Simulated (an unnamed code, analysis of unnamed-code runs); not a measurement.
Computed results, one entry a study.

### MgB2C2 (Pnnm):V_B (0), patterns of moments

The cell holds 59 atoms: 12 Mg, 23 B and 24 C. Cell: a = 8.528 Å, b = 8.528 Å, c = 8.298 Å, α = 90.0°, β = 90.0°, γ = 65.6°. It derives from MgB2C2 (space group Pnnm). Nearest the centre at fractional (0.307, 0.423, 0.500): C36 at 1.76 Å, C56 at 1.77 Å, C34 at 1.77 Å, Mg21 at 2.16 Å, Mg24 at 2.32 Å, Mg43 at 2.32 Å, B31 at 2.70 Å, B51 at 2.71 Å.

- method: plane-wave PAW DFT, PBEsol; single point of a defect supercell from a chosen pattern of moments, total moment held; PAW set soft_1 (and 1 further level or step)
- program: the unnamed code and analysis of the unnamed code runs 0.2.0
- settings of one run: cutoff 420 eV, 1×1×1 k-mesh, smearing width 0.01 eV, host energy dense -542.294 eV/atom, host miss at planned k -0.0105007 eV/atom, planned k 1x1x1 Gamma-centred, pattern (1, 1, 0, 1), neighbours (35, 55, 33, 20), PAW set soft 1, cell from the host's, relaxed in a run of its own
- cost: 6 runs, 81 s in all on 4 threads of Arm Neoverse V1, shared host (the runs of this entry)
- notes: The run is spin-polarised, with a total moment of 3.00 μB a cell (absolute 3.12). One k-point samples the zone, so gaps and level spacings can miss the band edges. What this leaves open: sampling at the zone centre alone can move energies of charged and open-shell states by tenths of an eV or more in cells of this size; the images are only 8.3 Å apart; PBEsol makes the gap too small and tends to spread out bound carriers.
- lowest total moment (PBEsol): 1 μB
- next total moment (PBEsol): 3 μB, 1.384 eV higher

Under PBEsol the 6 starts end in 2 distinct energies; a total of 1 μB lies lowest, 1.384 eV under 3 μB. In the lowest state the spheres of these neighbours hold 0.23 of the 1 μB, so most of the spin lies outside them or farther off.

[Hosts, paths, dates, database ids (printed as entryN), source tags and the programs' standing remarks are cut or masked in the printed files.]
